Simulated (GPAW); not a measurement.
# Angle-resolved view of monolayer GeSe, part 2 of 3

Aim: the bands that angle-resolved photoemission would see on monolayer GeSe, and the vacuum level.

GPAW 26.7.0; DFT, PBEsol, PAW datasets of GPAW, plane waves, scalar-relativistic.

So far: The starting structure; The crystal that the slab is cut from.

### 3. Relaxation

System of this step: GeSe. The cell holds 4 atoms: 2 Ge and 2 Se. Its edges and angles: a = 3.820 Å, b = 4.380 Å, c = 17.784 Å, α = 90.0°, β = 90.0°, γ = 90.0°. It derives from GeSe. How the cell was made: sheets cut from a layered crystal; 1 sheet. Regions: L1, 2 atoms (1 Se and 1 Ge); L2, 2 atoms (1 Ge and 1 Se). Vacuum lies along c.

The cut or typed positions aren't at rest, and spectra shift with geometry, so the relaxation comes first.

Input file run.py:

```python
import json
import numpy as np
from ase import Atoms
from ase.parallel import paropen
from gpaw import GPAW, PW, FermiDirac, Mixer, MixerDif, setup_paths
from ase.constraints import FixAtoms
from ase.optimize import BFGS

setup_paths.insert(0, '.')
atoms = Atoms(['Ge', 'Se', 'Se', 'Ge'],
              cell=[[3.82, 0.0, 0.0], [0.0, 4.38, 0.0], [0.0, 0.0, 17.78382]],
              scaled_positions=[[0.25, 0.394, 0.578268], [0.75, 0.003, 0.561887], [0.25, 0.503, 0.438113], [0.75, 0.894, 0.421732]],
              pbc=(True, True, True))
params = dict(mode=PW(420),
              xc='PBEsol',
              kpts={'size': (6, 6, 1), 'gamma': True},
              occupations=FermiDirac(0.02),
              nbands=-8,
              maxiter=200,
              txt='gs.txt',
              mixer=Mixer(0.05, 8, 80))
atoms.calc = calc = GPAW(**params)
opt = BFGS(atoms, trajectory='relax.traj', logfile='relax.log')
done = opt.run(fmax=0.03, steps=45)
atoms.get_potential_energy()
ef = calc.get_fermi_level()
nk, ns = len(calc.get_ibz_k_points()), calc.get_number_of_spins()
out = dict(free=atoms.get_potential_energy(force_consistent=True), ef=ef, nel=calc.get_number_of_electrons(), cell=atoms.cell[:], frac=atoms.get_scaled_positions(wrap=False),
           eig=[[calc.get_eigenvalues(k, s) for k in range(nk)] for s in range(ns)], forces=atoms.get_forces(apply_constraint=False), done=bool(done))
out['v'] = calc.get_electrostatic_potential().mean(axis=(0, 1))
with paropen('out.json', 'w') as f:
    json.dump(out, f, default=lambda a: a.tolist())
```

Command:

```sh
$ gpaw-setup -f PBEsol Ge > setup.log
$ gpaw-setup -f PBEsol Se > setup.log
$ OMP_NUM_THREADS=1 mpirun -n 4 gpaw python run.py > run.log
```

Numbers of over 12 decimals in the logs are rounded to 6 here.

Log:

```text
__  _  _
 | _ |_)|_||  |
 |__||  | ||/\| - 26.7.0

units:  Angstrom and eV
cores:  4
OpenMP: True

Versions:

Paths:

Git-hashes:

OMP_NUM_THREADS: 1

Environment variables:
  GPAW_CPUPY:          False
  GPAW_DEBUG:          False
  GPAW_MPI_BACKEND:    cgpaw
  GPAW_MPI_OPTIONS:    None
  GPAW_NO_C_EXTENSION: False
  GPAW_NO_GPU_MPI:     False
  GPAW_TRACE:          False
  GPAW_USE_GPUS:       False

Input parameters:
  mode=PW(ecut=420.0),
  kpts=MonkhorstPack(size=(6, 6, 1), gamma=True),
  maxiter=200,
  mixer=Pulay(name='pulay', nmaxold=8, beta=0.05, weight=80, sigma=0.015, g_ss=None),
  nbands=-8,
  occupations=Occupations(name='fermi-dirac', width=0.02, fixmagmom=False),
  xc=XC(name='PBEsol')

Diagonalizing LCAO Hamiltonian
Converting LCAO to pw mode
    .--------.
   /|        |
  / |        |
 *  |        |
 |  |        |
 |  |        |
 |  |        |
 |  |        |
 |  |        |
 |  |        |
 |  |        |
 |  Ge       |
 |  |        |
 |  |   SeGe |
 |  |Se      |
 |  |        |
 |  |        |
 |  |        |
 |  |        |
 |  |        |
 |  |        |
 |  |        |
 |  .--------.
 | /        /
 |/        /
 *--------*

Atoms  # Å, Bohr magnetons
|   | symbol |        x |        y |         z |    initial magnetic moments |
|---|--------|----------|----------|-----------|-----------------------------|
| 0 |     Ge | 0.955000 | 1.725720 | 10.283814 | ( 0.0000,  0.0000,  0.0000) |
| 1 |     Se | 2.865000 | 0.013140 |  9.992497 | ( 0.0000,  0.0000,  0.0000) |
| 2 |     Se | 0.955000 | 2.203140 |  7.791323 | ( 0.0000,  0.0000,  0.0000) |
| 3 |     Ge | 2.865000 | 3.915720 |  7.500006 | ( 0.0000,  0.0000,  0.0000) |

Unit cell  # Å
| periodic |        x |        y |         z |   lengths |    angles |
|----------|----------|----------|-----------|-----------|-----------|
|      yes | 3.820000 | 0.000000 |  0.000000 |  3.820000 | 90.000000 |
|      yes | 0.000000 | 4.380000 |  0.000000 |  4.380000 | 90.000000 |
|      yes | 0.000000 | 0.000000 | 17.783820 | 17.783820 | 90.000000 |

Number of symmetries: 1
Symmetry operations  # r_c * U_cc + t_c -> r_c
|   | kind |            matrix            |
|---|------|------------------------------|
| 0 |  E   |  1, 0, 0,  0, 1, 0,  0, 0, 1 |

BZ-sampling:
  Number of BZ points: 36
  Number of IBZ points: 20

  Monkhorst-Pack size: [6, 6, 1]
  Monkhorst-Pack shift: [0.083333, 0.083333, 0.0]

K-points  # in reciprocal-cell coordinates
|     |                                coordinates |     weight |
|-----|--------------------------------------------|------------|
|   0 | (  0.00000000,   0.00000000,   0.00000000) | 0.02777778 |
|   1 | (  0.00000000,   0.16666667,   0.00000000) | 0.05555556 |
|   2 | (  0.00000000,   0.33333333,   0.00000000) | 0.05555556 |
|   3 | (  0.00000000,   0.50000000,   0.00000000) | 0.02777778 |
|   4 | (  0.16666667,  -0.33333333,   0.00000000) | 0.05555556 |
|   5 | (  0.16666667,  -0.16666667,   0.00000000) | 0.05555556 |
|   6 | (  0.16666667,   0.00000000,   0.00000000) | 0.05555556 |
|   7 | (  0.16666667,   0.16666667,   0.00000000) | 0.05555556 |
|   8 | (  0.16666667,   0.33333333,   0.00000000) | 0.05555556 |
|   9 | (  0.16666667,   0.50000000,   0.00000000) | 0.05555556 |
| ... |                                            |            |
|  19 | (  0.50000000,   0.50000000,   0.00000000) | 0.02777778 |

Plane wave coefficients: 5855
Cutoff: 420.0 eV

Spin-components: 1 (collinear spins)
Bands:           18
Projectors:      20
Spin-degeneracy: 2
Datatype:        complex128

  Storage: CPU
  Wave functions: 33_713_280 bytes (8_428_320 per core)
  Projectors: 43_078_080 bytes (10_769_520 per core)

Parallelization:
  kpt:    4
  domain: 1
  band:   1

Density:
  Valence electrons: 20.0
  Components: 1
  Grid points: [20 21 90]
  Charge: 0.0  # |e|

Potential:
  Grid points: [20 21 90]

species:
  Ge:
    name:    Germanium
    Z:       32.0
    valence: 4
    core:    28
    charge:  0.0  # [|e|]
    compensation charges:
      type: gauss
      rc: 0.32  # [Å]
      lmax: 2
    cutoffs:
      filter: 1.77  # [Å]
      core: 3.42  # [Å]
    projectors
    | kind |    occ | energy [eV] | rcut [Å] |
    |------|--------|-------------|----------|
    |   4s |  2.000 |     -11.738 |    1.005 |
    |   4p |  2.000 |      -3.898 |    1.005 |
    |    s |        |      15.473 |    1.005 |
    |    p |        |      23.314 |    1.005 |
    |    d |        |       0.000 |    1.005 |

    Using partial waves for Ge as LCAO basis

  Se:
    name:    Selenium
    Z:       34.0
    valence: 6
    core:    28
    charge:  0.0  # [|e|]
    compensation charges:
      type: gauss
      rc: 0.27  # [Å]
      lmax: 2
    cutoffs:
      filter: 1.77  # [Å]
      core: 2.67  # [Å]
    projectors
    | kind |    occ | energy [eV] | rcut [Å] |
    |------|--------|-------------|----------|
    |   4s |  2.000 |     -17.281 |    0.847 |
    |   4p |  4.000 |      -6.511 |    1.005 |
    |    s |        |       9.930 |    0.847 |
    |    p |        |      20.700 |    1.005 |
    |    d |        |       0.000 |    0.847 |

    Using partial waves for Se as LCAO basis

Reference energy: -246228.183087  # eV

eigensolver:
  PPCG
  Converge bands: occupied
  niter=2

density mixing:
  Pulay-Mixer
  Linear mixing parameters: 0.05
  Old densities: 8
  Fourier metric: weight=80, sigma=0.015

occupation numbers:
  Fermi-Dirac:
    width: 0.0200  # eV

poisson solver:
  ecut: 3360.0  # eV

xc functional:
  name: PBEsol with 2 nearest neighbor stencil

Initialization done in: 1.862 s

convergence criteria:
- Maximum [total energy] change in last 3 cyles: 0.0005 eV / valence electron
- Maximum integral of absolute [dens]ity change: 0.0001 electrons / valence electron
- Maximum integral of absolute [eigenst]ate change: 4e-08 eV^2 / valence electron
maximum number of iterations: 200

SCF iterations
|iter     |     time |      energy | eigst |  dens |
|---------|----------|-------------|-------|-------|
|iter:   1|       0s |  -18.258485 | -0.51 |       |
|iter:   2|       1s |  -18.224673 | -2.12 | -1.07 |
|iter:   3|       1s |  -18.083278 | -2.33 | -1.11 |
|iter:   4|       2s |  -18.079613 | -3.42 | -1.38 |
|iter:   5|       2s |  -18.063527 | -3.06 | -1.43 |
|iter:   6|       3s |  -18.062646 | -4.24 | -2.21 |
|iter:   7|       3s |  -18.061656c| -4.14 | -2.30 |
|iter:   8|       4s |  -18.061638c| -5.48 | -2.71 |
|iter:   9|       4s |  -18.061564c| -5.19 | -2.73 |
|iter:  10|       5s |  -18.061564c| -6.32 | -3.43 |
|iter:  11|       5s |  -18.061566c| -6.76 | -3.46 |
[...]
Coulomb:         -27.031062
  Zero:             -0.127049
  External:          0.000000
  Xc:              -17.322667
  Entropy:          -0.000000
  Spinorbit:         0.000000
  ----------------------------
  Free energy:     -18.136958
  Extrapolated:    -18.136958

dipole moment: (-0.000031, 22.322781, -0.000174)  # |e|*Ang

Fermi level: -0.974
Eigenvalues  # (at kpt = [0.000, 0.000, 0.000])
| band index |      eig [eV] | occ [0-2] |
|------------|---------------|-----------|
[...]
|        ... |               |           |
[...]
Gap: 1.206 eV
Transition (v -> c):
  (s=0, k=2, n=9, [0.00, 0.33, 0.00]) -> (s=0, k=12, n=10, [0.33, 0.00, 0.00])
Direct/indirect transitions are different
Direct gap: 1.617 eV
Transition at: (s=0, k=2, n=9, [0.00, 0.33, 0.00])

Forces  # eV/Ang
|        x |        y |        z |
|----------|----------|----------|
[...]
Force computation time: 0.080  # s
    .--------.
   /|        |
  / |        |
 *  |        |
[...]
|  |      Se|
[...]
|  Ge       |
[...]
|  |     Ge |
 |  |Se      |
[...]
|  .--------.
 | /        /
 |/        /
 *--------*

Atoms  # Å, Bohr magnetons
|   | symbol |        x |         y |         z |    initial magnetic moments |
|---|--------|----------|-----------|-----------|-----------------------------|
| 0 |     Ge | 0.955000 |  1.757183 | 10.106481 | ( 0.0000,  0.0000,  0.0000) |
| 1 |     Se | 2.865000 | -0.019943 | 10.155603 | ( 0.0000,  0.0000,  0.0000) |
| 2 |     Se | 0.955000 |  2.170059 |  7.627798 | ( 0.0000,  0.0000,  0.0000) |
| 3 |     Ge | 2.865000 |  3.947174 |  7.676901 | ( 0.0000,  0.0000,  0.0000) |

Unit cell  # Å
| periodic |        x |        y |         z |   lengths |    angles |
|----------|----------|----------|-----------|-----------|-----------|
|      yes | 3.820000 | 0.000000 |  0.000000 |  3.820000 | 90.000000 |
|      yes | 0.000000 | 4.380000 |  0.000000 |  4.380000 | 90.000000 |
|      yes | 0.000000 | 0.000000 | 17.783820 | 17.783820 | 90.000000 |

Initialization done in: 0.146 s

convergence criteria:
- Maximum [total energy] change in last 3 cyles: 0.0005 eV / valence electron
- Maximum integral of absolute [dens]ity change: 0.0001 electrons / valence electron
- Maximum integral of absolute [eigenst]ate change: 4e-08 eV^2 / valence electron
maximum number of iterations: 200

SCF iterations
|iter     |     time |      energy | eigst |  dens |
|---------|----------|-------------|-------|-------|
|iter:   1|      45s |  -18.140389c| -3.40 |       |
[...]
|iter:   5|      46s |  -18.137037c| -5.74 | -3.21 |
|iter:   6|      47s |  -18.137029c| -6.82 | -3.38 |
|iter:   7|      47s |  -18.137026c| -7.19 | -3.58 |
|iter:   8|      48s |  -18.137026c| -7.75c| -3.83 |
|iter:   9|      48s |  -18.137025c| -7.75c| -3.94 |
|iter:  10|      49s |  -18.137025c| -7.91c| -4.41c|

Converged in 10 steps
SCF loop duration: 4.292 s (0.429 s/step)
Energy contributions relative to reference atoms: (reference = -246228.183087)

Energy contributions:
  Kinetic:          27.306653
  Coulomb:         -27.829924
  Zero:             -0.127272
  External:          0.000000
  Xc:              -17.486483
  Entropy:          -0.000000
  Spinorbit:         0.000000
  ----------------------------
  Free energy:     -18.137025
  Extrapolated:    -18.137025

dipole moment: (0.000222, 22.348372, 0.001033)  # |e|*Ang

Fermi level: -0.894
Eigenvalues  # (at kpt = [0.000, 0.000, 0.000])
| band index |      eig [eV] | occ [0-2] |
|------------|---------------|-----------|
[...]
|        ... |               |           |
[...]
Gap: 1.220 eV
Transition (v -> c):
  (s=0, k=2, n=9, [0.00, 0.33, 0.00]) -> (s=0, k=12, n=10, [0.33, 0.00, 0.00])
Direct/indirect transitions are different
Direct gap: 1.598 eV
Transition at: (s=0, k=2, n=9, [0.00, 0.33, 0.00])

Forces  # eV/Ang
|        x |        y |        z |
|----------|----------|----------|
|  0.00000 | -0.00138 |  0.00245 |  # Ge   0
| -0.00000 |  0.00169 |  0.03157 |  # Se   1
| -0.00000 |  0.00175 | -0.03224 |  # Se   2
|  0.00000 | -0.00137 | -0.00302 |  # Ge   3

Force computation time: 0.075  # s
    .--------.
   /|        |
  / |        |
 *  |        |
[...]
|  |      Se|
[...]
|  Ge       |
 |  |        |
 |  |     Ge |
 |  |Se      |
 |  |        |
 |  |        |
 |  |        |
 |  |        |
 |  |        |
 |  |        |
 |  |        |
 |  .--------.
 | /        /
 |/        /
 *--------*

Atoms  # Å, Bohr magnetons
|   | symbol |        x |         y |         z |    initial magnetic moments |
|---|--------|----------|-----------|-----------|-----------------------------|
| 0 |     Ge | 0.955000 |  1.758083 | 10.101223 | ( 0.0000,  0.0000,  0.0000) |
| 1 |     Se | 2.865000 | -0.020923 | 10.164105 | ( 0.0000,  0.0000,  0.0000) |
| 2 |     Se | 0.955000 |  2.169079 |  7.619281 | ( 0.0000,  0.0000,  0.0000) |
| 3 |     Ge | 2.865000 |  3.948075 |  7.682142 | ( 0.0000,  0.0000,  0.0000) |

Unit cell  # Å
| periodic |        x |        y |         z |   lengths |    angles |
|----------|----------|----------|-----------|-----------|-----------|
|      yes | 3.820000 | 0.000000 |  0.000000 |  3.820000 | 90.000000 |
|      yes | 0.000000 | 4.380000 |  0.000000 |  4.380000 | 90.000000 |
|      yes | 0.000000 | 0.000000 | 17.783820 | 17.783820 | 90.000000 |

Initialization done in: 0.145 s

convergence criteria:
- Maximum [total energy] change in last 3 cyles: 0.0005 eV / valence electron
- Maximum integral of absolute [dens]ity change: 0.0001 electrons / valence electron
- Maximum integral of absolute [eigenst]ate change: 4e-08 eV^2 / valence electron
maximum number of iterations: 200

SCF iterations
|iter     |     time |      energy | eigst |  dens |
|---------|----------|-------------|-------|-------|
|iter:   1|      49s |  -18.137794c| -3.95 |       |
|iter:   2|      50s |  -18.137677c| -5.50 | -2.71 |
|iter:   3|      50s |  -18.137339c| -4.93 | -2.78 |
|iter:   4|      50s |  -18.137328c| -6.73 | -3.36 |
|iter:   5|      51s |  -18.137314c| -6.71 | -3.49 |
|iter:   6|      51s |  -18.137312c| -7.24 | -3.77 |
|iter:   7|      52s |  -18.137311c| -8.05c| -3.95 |
|iter:   8|      52s |  -18.137311c| -8.05c| -4.14c|

Converged in 8 steps
SCF loop duration: 3.523 s (0.440 s/step)
Energy contributions relative to reference atoms: (reference = -246228.183087)

Energy contributions:
  Kinetic:          26.995851
  Coulomb:         -27.574831
  Zero:             -0.127042
  External:          0.000000
  Xc:              -17.431290
  Entropy:          -0.000000
  Spinorbit:         0.000000
  ----------------------------
  Free energy:     -18.137311
  Extrapolated:    -18.137311

dipole moment: (0.000476, 22.343944, 0.002189)  # |e|*Ang

Fermi level: -0.894
Eigenvalues  # (at kpt = [0.000, 0.000, 0.000])
| band index |      eig [eV] | occ [0-2] |
|------------|---------------|-----------|
[...]
|        ... |               |           |
[...]
|         10 |         0.169 |     0.000 |
|         11 |         1.305 |     0.000 |
|         12 |         2.089 |     0.000 |
|         13 |         2.711 |     0.000 |
|         14 |         2.727 |     0.000 |
|         15 |         3.415 |     0.000 |
|         16 |         3.753 |     0.000 |
|         17 |         4.117 |     0.000 |

Gap: 1.218 eV
Transition (v -> c):
  (s=0, k=2, n=9, [0.00, 0.33, 0.00]) -> (s=0, k=12, n=10, [0.33, 0.00, 0.00])
Direct/indirect transitions are different
Direct gap: 1.604 eV
Transition at: (s=0, k=2, n=9, [0.00, 0.33, 0.00])

Forces  # eV/Ang
|        x |        y |        z |
|----------|----------|----------|
|  0.00000 | -0.00222 | -0.00244 |  # Ge   0
| -0.00000 |  0.00282 |  0.00746 |  # Se   1
| -0.00000 |  0.00280 | -0.00758 |  # Se   2
|  0.00000 | -0.00216 |  0.00265 |  # Ge   3

Force computation time: 0.075  # s
```

Run time: 56 s. Hardware: 4 MPI ranks of Intel Xeon 6975P-C (Granite Rapids), shared host; 3.7 min of CPU time.

Relaxation path:

```tsv
step	energy less that of the first step (eV)	largest force (eV/Å)
1	0.0000	0.2554
2	-0.0020	0.2402
3	-0.0246	0.3375
4	-0.0296	0.3933
5	-0.0468	0.4263
6	-0.0618	0.2951
7	-0.0714	0.1386
8	-0.0743	0.0692
9	-0.0746	0.0673
10	-0.0749	0.0596
11	-0.0754	0.0447
12	-0.0755	0.0323
13	-0.0757	0.0081
```

The atoms that moved most (Å):

```tsv
atom	dx	dy	dz	length
Ge1	0.000	0.032	-0.183	0.185
Ge4	0.000	0.032	0.182	0.185
Se3	0.000	-0.034	-0.172	0.175
Se2	0.000	-0.034	0.172	0.175
```

Final coordinates:

```xyz
4
Lattice="3.8200 0.0000 0.0000 0.0000 4.3800 0.0000 0.0000 0.0000 17.7838" Properties=species:S:1:pos:R:3
Ge    0.9550    1.7581   10.1012
Se    2.8650   -0.0209   10.1641
Se    0.9550    2.1691    7.6193
Ge    2.8650    3.9481    7.6821
```

Numbers from this step:

- free energy: -18.14 eV
- Fermi energy: -0.8944 eV
- gap on the k-mesh: 1.218 eV
- ionisation potential, upper face: 4.655 eV
- upper vacuum level less the lowest empty level (Kohn–Sham affinity): 3.437 eV
- ionisation potential, lower face: 4.655 eV

The relaxation ends 19 meV an atom lower, with a reported largest force of 0.0081 eV/Å.

(Part 2 of 3 ends here.)

[Logs are printed without paths, hosts, clocks, repeated set-up lines and the standing remarks that a program may print on its own settings, such as how far it seeks lower states.]

[Hosts, paths, dates, database ids (printed as entryN), source tags and the programs' standing remarks are cut or masked in the printed files.]

[Maps of the electrostatic potential energy from the unnamed code leave out the sawtooth potential of an applied field or a dipole correction, so their vacuum need not be flat; work functions include it.]
